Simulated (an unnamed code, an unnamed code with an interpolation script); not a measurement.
# G0W0 band structure of MgIn2S4 (Fd-3m)

Aim: the G0W0 bands of MgIn2S4 (Fd-3m) along the symmetry lines, with the gap off the mesh.

Program: the unnamed code. Level of theory: LDA, Wannier functions and G0W0, plane waves, PAW. Results are calculated unless marked as measured.

## Step 1: The structure

The structure is cubic, space group Fd-3m (No. 227). Conventional cell: a = 10.687 Å, b = 10.687 Å, c = 10.687 Å, α = 90.00°, β = 90.00°, γ = 90.00°. Mg has 4 S at 2.48 Å nearest. Nearest to In lie 6 S at 2.58 Å. Nearest to S lie 1 Mg at 2.48 Å and 3 In at 2.58 Å. Farther neighbours and most contacts between anions are not listed.

The cell and positions come from the Crystallography Open Database and are kept as given unless a step says otherwise.

## Step 2: LDA bands

Levels along a band path, at the cheap level, show where the edges lie and whether the meshes to come will hold them.

This step: DFT, LDA, plane waves, PAW; PAW set soft_1.

Input file input.yaml:

```yaml
crystal:
  lattice:
    - [0.0, 5.3435, 5.3435]
    - [5.3435, 0.0, 5.3435]
    - [5.3435, 5.3435, 0.0]
  atoms:
    - { symbol: Mg, position: [0.0, 0.0, 0.0] }
    - { symbol: Mg, position: [0.25, 0.25, 0.25] }
    - { symbol: In, position: [0.625, 0.625, 0.625] }
    - { symbol: In, position: [0.125, 0.625, 0.625] }
    - { symbol: In, position: [0.625, 0.625, 0.125] }
    - { symbol: In, position: [0.625, 0.125, 0.625] }
    - { symbol: S, position: [0.384, 0.384, 0.384] }
    - { symbol: S, position: [0.402, 0.866, 0.866] }
    - { symbol: S, position: [0.384, 0.384, 0.848] }
    - { symbol: S, position: [0.866, 0.402, 0.866] }
    - { symbol: S, position: [0.848, 0.384, 0.384] }
    - { symbol: S, position: [0.866, 0.866, 0.866] }
    - { symbol: S, position: [0.384, 0.848, 0.384] }
    - { symbol: S, position: [0.866, 0.866, 0.402] }
kpoints:
  mp_grid: { grid: [2, 2, 2] }
  band_path:
    path:
      - [[0.0, 0.0, 0.0], [0.5, 0.0, 0.5], [0.625, 0.25, 0.625]]
      - [[0.375, 0.375, 0.75], [0.0, 0.0, 0.0], [0.5, 0.5, 0.5], [0.5, 0.25, 0.75], [0.5, 0.0, 0.5]]
    npoints: 10
hamiltonian:
  xc: lda
  pseudopotentials: { kind: paw, paw: { folder: soft_1 }, xc_functional: pbe }
scf:
  occupations: { method: fermi_dirac, width: 0.02 }
  n_extra_bands: 162
output:
  eigenvalues: true
  forces: true
  stress: true
  fatbands: true
  write_density: true
  write_potential: true
  elf: true
  volumetric_format: npy
```

Command:

```console
$ dft run input.yaml --threads 2 --pin off --max-ram 92160MiB --backend cuda --events-out ev --progress --plain --runs-dir out --devices 1 --max-vram 13GiB
```

Numbers of over 12 decimals in the logs are rounded to 6 here.

What it wrote:

```text
scf.n_extra_bands = 162 over 60 filled bands (N_el = 120.0): the run solves 222 bands
GPUs: using 1 of 1 available (devices: 1).
Engine: dft, x86_64-unknown-linux-gnu
Pseudopotentials: kind: paw
Pseudopotential: Mg, paw, valence charge 10, recommended cutoff 420 eV (normal), soft_1/Mg.paw
Pseudopotential: In, paw, valence charge 13, recommended cutoff 420 eV (normal), soft_1/In.paw
Pseudopotential: S, paw, valence charge 6, recommended cutoff 420 eV (normal), soft_1/S.paw
Functional definition: SPW92
  exchange = slater_x
  correlation = pw_c
device memory: the entry about to start is reckoned to put 4.9 GiB on a device that reports 36.4 GiB free (of which the cap on the GPU budget leaves the run 13.0 GiB)
GPU FFT provider: cuFFT
GPU libraries: cuBLAS 13.8.2, cuFFT 12.4.0, cuSOLVER 12.3.4
Crystal: 14 atoms, lattice volume = 305.146 Å³
Basis set: ecut = 420 eV, 5961 PW (Γ)
Bands: 222, of which v1, the nominal top of the filled ones, is band 60 counted from 1 (59 counted from 0)
Symmetry: 48 space group operations
Space group: Fd-3m (ITA 227), of the structure as read, at distance tolerance 6.7e-5 Å
k-points: 3 of 8
Non-local potential: Mg, projectors of the file, l = 0: 3, l = 1: 2, l = 2: 1
Non-local potential: In, projectors of the file, l = 0: 2, l = 1: 2, l = 2: 2, l = 3: 1
Non-local potential: S, projectors of the file, l = 0: 2, l = 1: 2, l = 2: 1
PAW form: soft (Blöchl's): semilocal exchange-correlation on the pseudo side does not see the compensation charge
PAW frozen core: Mg, regenerated for the run's functional, and the local potential with it (the file was generated under x = pbe(κ = 0.804, μ = 0.219515), c = pbe(β = 0.066725))
PAW frozen core: In, regenerated for the run's functional, and the local potential with it (the file was generated under x = pbe(κ = 0.804, μ = 0.219515), c = pbe(β = 0.066725))
PAW frozen core: S, regenerated for the run's functional, and the local potential with it (the file was generated under x = pbe(κ = 0.804, μ = 0.219515), c = pbe(β = 0.066725))
PAW one-centre angular grid: Mg, 110 points (default); XC on 64 Gauss nodes
PAW one-centre angular grid: In, 590 points (default); XC on 64 Gauss nodes
PAW one-centre angular grid: S, 110 points (default); XC on 64 Gauss nodes
Initial density: superposition of atomic densities (chi_scale 0.1, normalization cell, long waves kept (reshape's long-wave potential 0.02 eV rms))
Initial wavefunctions: pseudopotential atomic-orbital guess
GPU buffer pool allocated for 157464 grid points (all kernels)
GPU transforms: local potential and band sums: pruned to the plane-wave sphere, on 50×54×54
Functional: x = slater, c = lda
SCF iter   1: F=—  HF=-32600.783915 eV  |F-HF|=—  |Δ(HF+E_count)|=         —  Δρ=3.32e-2  dr2=3.08e0  ethr=3.10e-3  ⟨swp⟩=5.3  Hψ=2901  notcnv=0  defer=385
preconditioner: auto → Resta (q_TF=auto, 2.335 Å⁻¹)  ε∞=1.6  [insulator: Δε(μ)=2.017 eV  Ē_g=27.118 eV  σ=0.020 eV  W_gap=1.00  n_scr=58 (ndim 8)  ℏωp=21.7 eV  f_vac=0.000  D(μ)=0.00/eV (n_scr^D=0)  ε∞_Penn≈1.6]
SCF iter   2: F=—  HF=-32600.027945 eV  |F-HF|=—  |Δ(HF+E_count)|=   7.56e-1  Δρ=1.64e-2  dr2=7.85e-1  ethr=2.56e-3  ⟨swp⟩=2.0  Hψ=775  notcnv=0  defer=435
SCF iter   3: F=—  HF=-32599.816403 eV  |F-HF|=—  |Δ(HF+E_count)|=   2.12e-1  Δρ=1.84e-3  dr2=1.04e-2  ethr=6.54e-4  ⟨swp⟩=2.0  Hψ=302  notcnv=0  defer=467
SCF iter   4: F=—  HF=-32599.815414 eV  |F-HF|=—  |Δ(HF+E_count)|=   9.89e-4  Δρ=5.30e-4  dr2=1.09e-3  ethr=8.67e-6  ⟨swp⟩=2.0  Hψ=384  notcnv=0  defer=470
SCF iter   5: F=—  HF=-32599.814401 eV  |F-HF|=—  |Δ(HF+E_count)|=   1.01e-3  Δρ=1.38e-4  dr2=1.85e-4  ethr=9.08e-7  ⟨swp⟩=2.0  Hψ=280  notcnv=0  defer=470
SCF iter   6: F=—  HF=-32599.814556 eV  |F-HF|=—  |Δ(HF+E_count)|=   1.55e-4  Δρ=2.86e-5  dr2=4.19e-6  ethr=1.54e-7  ⟨swp⟩=2.0  Hψ=268  notcnv=0  defer=470
SCF iter   7: F=—  HF=-32599.814839 eV  |F-HF|=—  |Δ(HF+E_count)|=   2.84e-4  Δρ=9.93e-6  dr2=2.58e-7  ethr=3.49e-9  ⟨swp⟩=3.0  Hψ=695  notcnv=0  defer=470
SCF iter   8: F=-32599.814840 eV  HF=-32599.814840 eV  |F-HF|=6.64e-9  |Δ(HF+E_count)|=   1.59e-7  Δρ=2.25e-6  dr2=1.35e-8  ethr=8.33e-11  ⟨swp⟩=20.3  Hψ=6560  notcnv=0
SCF 1 converged in 8 iterations: F = -32599.814840 eV  dr2 = 1.35e-8
[...]
device memory: the entry about to start is reckoned to put 4.7 GiB on a device that reports 49.5 GiB free (of which the cap on the GPU budget leaves the run 13.0 GiB)
NSCF: frozen V_eff on 62 k-points
SCF converged after 8 iterations
Free energy (F): -32599.814840 eV
Harris-Foulkes:  -32599.814840 eV  (|F-HF|=6.64e-9)
Internal energy: -32599.814840 eV  (E = F + TS)
E sigma→0 (E₀):  -32599.814840 eV
Fermi energy:    6.882728 eV
--- Per-component energies (eV) ---
  E_band       = -906.474568
  E_kinetic    = 1882.824117
  E_local      = -9790.209715  (includes V_loc(G=0)·N_el)
  E_nonlocal   = 2001.158896
  E_hartree    = 3698.534552
  E_xc         = -1327.021975
  E_vxc        = -1095.994621  (∫ρ·V_xc dr)
  E_paw        = -21463.781260  (= ΣΔE_a)
  E_vpaw       = -1301.319129  (= ΣTr[D̂ρ^β])
  E_aug_tail   = -0.000008  (compensation charges beyond the density's cutoff)
  E_ewald      = -7603.984125
  E_core_change = 2.664679  (= ΣΔE_core)
  E_smearing   = -0.000000  (= −TS)
  E_closure    = 0.000000  (closes the sum)
  Σ components = -32599.814840   (vs F -32599.814840, Δ=0.00e0)
--- Forces (eV/Å), atoms counted from 1 ---
  atom   1  Mg    -0.00000000     0.00000000    -0.00000000
  atom   2  Mg     0.00000000    -0.00000000     0.00000000
  atom   3  In    -0.00000000     0.00000000     0.00000000
  atom   4  In    -0.00000000     0.00000000     0.00000000
  atom   5  In    -0.00000000     0.00000000     0.00000000
  atom   6  In    -0.00000000    -0.00000000     0.00000000
  atom   7  S     -0.25459194    -0.25459194    -0.25459194
  atom   8  S      0.25459194    -0.25459194    -0.25459194
  atom   9  S      0.25459194     0.25459194    -0.25459194
  atom  10  S     -0.25459194     0.25459194    -0.25459194
  atom  11  S     -0.25459194     0.25459194     0.25459194
  atom  12  S      0.25459194     0.25459194     0.25459194
  atom  13  S      0.25459194    -0.25459194     0.25459194
  atom  14  S     -0.25459194    -0.25459194     0.25459194
  max |Σ_I F_I| component: 4.44e-16 eV/Å
--- Stress (GPa, compression-positive) ---
        0.469115      -0.000000      -0.000000
        0.000000       0.469115      -0.000000
       -0.000000       0.000000       0.469115
  P = ⅓ Tr σ = 0.4691 GPa (4.691 kbar)
--- Band table (eV) ---
  k-point 0: bands = [... 56 lower, 5.8300, 6.0280, 6.0280, 6.0280, 7.7363, 7.7363, 7.7363, 7.8835, ... 158 higher]
  k-point 1: bands = [... 56 lower, 5.5735, 5.6545, 5.9513, 5.9513, 9.0344, 9.0344, 9.1621, 9.2399, ... 158 higher]
  k-point 2: bands = [... 56 lower, 5.6022, 5.6022, 5.8943, 5.8943, 9.3581, 9.3581, 9.6369, 9.6369, ... 158 higher]
```

Run time: 14 s. Hardware: 1 × NVIDIA H100 80GB HBM3 (shared by 6 runs) with 2 threads of AMD EPYC 7R13 (Zen 3), shared host; peak memory 1.1 GiB; 15 s of CPU time.

This step gave:

```
pressure             : 0.4691 GPa
filled bands         : 60
gap                  : 1.708 eV
valence top at       : Γ
conduction bottom at : Γ
least direct gap     : 1.708 eV
```

The gap is direct, at Γ.

Electronic bands along the path, in eV, zero at the top of the highest nominally filled band:

```
    point  band 57  band 58  band 59  band 60  band 61  band 62  band 63  band 64
        Γ    -0.20     0.00     0.00     0.00     1.71     1.71     1.71     1.86
  halfway    -0.38    -0.38    -0.17    -0.05     2.24     2.60     2.60     3.08
        X    -0.43    -0.43    -0.13    -0.13     3.33     3.33     3.61     3.61
  halfway    -0.53    -0.47    -0.22    -0.11     3.35     3.39     3.60     3.61
        U    -0.79    -0.54    -0.40    -0.07     3.33     3.49     3.57     3.62
jump to K    -0.79    -0.54    -0.40    -0.07     3.33     3.49     3.57     3.62
  halfway    -0.44    -0.40    -0.25    -0.08     2.48     2.50     2.53     3.11
        Γ    -0.20     0.00     0.00     0.00     1.71     1.71     1.71     1.86
  halfway    -0.41    -0.18    -0.08    -0.08     2.22     2.28     2.28     2.79
        L    -0.45    -0.37    -0.08    -0.08     3.01     3.01     3.13     3.21
  halfway    -0.63    -0.54    -0.32    -0.12     3.19     3.28     3.36     3.50
        W    -0.71    -0.71    -0.30    -0.30     3.54     3.54     3.59     3.59
  halfway    -0.57    -0.57    -0.20    -0.20     3.42     3.42     3.60     3.60
        X    -0.43    -0.43    -0.13    -0.13     3.33     3.33     3.61     3.61
```

ELF in the ac plane at fractional y = 0.384, with atoms of S within 0.2 Å of it. It is the smooth field of the valence electrons, not physical close to the nuclei.

Ten even steps from '_' (0.02) to '@' (0.88), each cell a mean:
```
--____==%%@@@@@@@@%%++..__::**@@@@%%%%@@##
**::__--##@@%%++**@@%%==__..++%%%%--::**@@
%%==....**@@##..__++@@##::..--%%@@==__::%%
@@**::..--%%@@==__--@@%%==....++@@%%==--%%
@@##--....++%%%%****@@@@**::..::**@@@@%%@@
%%**--......==##%%@@@@%%++::....::++%%%%@@
**==..........--++####**--..........--++**
::..__....::......::--::......::::......::
______..==++++==::....____..--++**==::____
______--**%%@@%%**--..____::**%%@@%%##==..
..____==%%@@@@%%@@%%==....--##@@@@@@@@%%++
++..__==%%@@##--==%%%%--..::##@@**--++@@%%
%%==..::##@@%%::__==@@**::..++%%**____**@@
@@**....==@@@@**::--%%%%==..--##%%==..++@@
@@##..__..++@@@@%%##@@@@++....==%%@@##%%@@
@@##..____..++@@@@@@@@%%++::....++%%@@@@@@
%%**..______..==##%%%%**==........--**##%%
==::..________..::====--..............--==
______............__________..----::..____
______::**####**==..______..==**##**==::__
______==%%@@@@@@%%++..____::**%%@@@@%%**--
```
Columns run along a (7.6 Å), rows up along c (7.6 Å). Atoms in or near the plane, at fractional coordinates: S at (0.38, 0.38), S at (0.38, 0.85), S at (0.87, 0.87), S at (0.85, 0.38).

Electrostatic potential energy in the ac plane at fractional y = 0.384, with atoms of S within 0.2 Å of it. With pseudopotentials it is smooth inside the atoms' cores, unlike the true potential.

Ten even steps from '_' (-35 eV) to '@' (11 eV), each cell a mean:
```
@@@@@@@@@@##====**%%@@@@@@@@@@##--..::**@@
@@@@@@@@@@**..____==%%@@@@@@@@%%::____..**
%%@@@@@@@@##..__..__**@@@@@@@@%%==__..__::
##@@@@@@@@%%==__..__--%%@@@@@@@@##::____..
##@@@@@@@@@@%%==____--##@@@@@@@@@@##==::--
%%@@@@@@@@@@@@%%**++**%%@@@@@@@@@@@@%%%%##
@@@@@@@@@@@@@@@@@@%%%%@@@@@@@@@@@@@@@@@@@@
@@@@@@@@@@@@@@@@@@@@@@@@@@@@@@@@@@@@@@@@@@
@@@@@@@@@@@@@@@@@@@@@@@@@@@@@@@@@@@@@@@@@@
@@@@@@@@@@%%##%%%%@@@@@@@@@@@@%%##%%@@@@@@
@@@@@@@@@@##--::++%%@@@@@@@@%%**----**%%@@
@@@@@@@@@@**..____--%%@@@@@@%%++______==%%
@@@@@@@@@@##::__..__++%%@@@@@@**__....__**
%%@@%%%%@@%%++..____::%%@@@@@@%%==______==
%%%%%%%%%%%%%%++::..--##@@@@@@@@%%==....==
%%%%%%##**##%%%%##**##%%@@@@@@@@@@%%##**##
@@@@%%##****%%@@@@@@@@@@@@@@@@@@@@@@@@@@@@
@@@@@@%%####%%%%@@@@@@@@@@@@@@@@@@@@@@@@@@
@@@@@@@@%%%%%%%%@@@@@@@@@@@@@@@@@@@@@@@@@@
@@@@@@@@@@%%%%@@@@@@@@@@@@@@@@@@@@@@@@@@@@
@@@@@@@@@@%%%%%%@@@@@@@@@@@@@@%%####%%@@@@
```
Columns run along a (7.6 Å; values clipped at the 3rd and 97th percentile), rows up along c (7.6 Å). Atoms in or near the plane, at fractional coordinates: S at (0.38, 0.38), S at (0.38, 0.85), S at (0.87, 0.87), S at (0.85, 0.38).

(Part 1 of 3 ends here.)

[Paths, hosts, dates, memory and timing lines, banners, echoed tables and standing remarks are left out of the program output.]

[Logs are printed without paths, hosts, clocks, repeated set-up lines and the standing remarks that a program may print on its own settings, such as how far it seeks lower states.]

[Runs of the session that timed out or met a known fault of the program may be left out.]

[Hosts, paths, dates, database ids (printed as entryN), source tags and the programs' standing remarks are cut or masked in the printed files.]
